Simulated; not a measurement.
In doubt: masses and optical values from hybrid runs of this build are listed as unsure (in some of the runs), which bears on the screening that GW takes from such a start.

System: GaSe (layers cut from the bulk crystal).

The cell holds 4 atoms: 2 Se and 2 Ga. Cell: a = 3.773 Å, b = 3.773 Å, c = 32.800 Å, α = 90.0°, β = 90.0°, γ = 120.0°. It derives from GaSe. Vacuum lies along c.

```xyz
4
Lattice="3.7727 0.0000 0.0000 -1.8864 3.2673 0.0000 0.0000 0.0000 32.8000" Properties=species:S:1:pos:R:3
Se    0.0000    0.0000   13.9972
Ga    0.0000    2.1782   15.1772
Ga    0.0000    2.1782   17.6228
Se    0.0000    0.0000   18.8028
```

The structure was relaxed with PBE-D3(BJ). The runs that relaxed it are not among those shown. PAW set soft_2, made with PBE.

Gaps computed with an electronic-structure code without a self-energy: HSE06 2.95 eV, r2SCAN 2.54 eV and PBE0 3.61 eV.

Estimate the G0W0@HSE06 gap with 6×6×1 mesh, 305 empty bands, screening to 48 eV, default PAW files.

About 3.85 eV: on its mesh the run moves the gap from 2.97 eV by +0.89 eV. A band edge moves to another state on the way. Among the scalar-relativistic levels given, PBE0 is nearest (−0.24 eV). Bands and cutoff are finite, so the gap is not at the basis limit. The miss can reach some tenths of an eV and take either sign; the mesh is an error of its own. The mesh in the plane is coarse for a sheet; gap and any exciton binding can still move on denser ones. The many-body steps are scalar-relativistic: spin-orbit coupling is not in them.

Measured cost of this study's runs, whether or not they are used above (GaSe, 4 atoms), all on 1 × NVIDIA H100 80GB HBM3 (shared by up to 6 runs) with 3 threads of AMD EPYC 7R13 (Zen 3), shared host:

| run | level | k-mesh | cutoff | empty bands | screening cutoff | frequencies | runs | wall time |
| --- | --- | --- | --- | --- | --- | --- | --- | --- |
| SCF and bands | PBE | 6×6×1 | 420 eV | – | – | – | 1 | 7.7 s |
| G0W0 | PBE | 3×3×1 to 9×9×1 | 420 eV | 107 to 1206 | 24 eV to 120 eV | contour deformation; plasmon pole | 8 | 7.8 s to 1.9 min each |
| SCF and bands | HSE06 | 6×6×1 | 420 eV | – | – | – | 1 | 29 s |
| SCF and bands | PBE, spin-orbit | 9×9×1 | 420 eV | – | – | – | 1 | 12 s |
| SCF and bands | r2SCAN | 9×9×1 | 500 eV | – | – | – | 1 | 7 s |
| G0W0 | HSE06 | 6×6×1 | 420 eV | 305 | 48 eV | contour deformation | 1 | 76 s |
| G0W0 (altered settings) | PBE | 6×6×1 | 420 eV | 268 | 48 eV | contour deformation | 1 | 33 s |
| SCF and optical response | PBE | 18×18×1 | 420 eV | – | – | – | 1 | 63 s |
| SCF and bands | PBE0 | 6×6×1 | 420 eV | – | – | – | 1 | 29 s |

[Paths, hosts, dates, memory and timing lines, banners, echoed tables and standing remarks are left out of the program output.]

[Logs are printed without paths, hosts, clocks, repeated set-up lines and the standing remarks that a program may print on its own settings, such as how far it seeks lower states.]

[Runs of the session that timed out or met a known fault of the program may be left out.]

[Cells called generated may have been cut or substituted from an entry of the Crystallography Open Database or the Materials Project.]

[Hosts, paths, dates, database ids (printed as entryN), source tags and the programs' standing remarks are cut or masked in the printed files.]
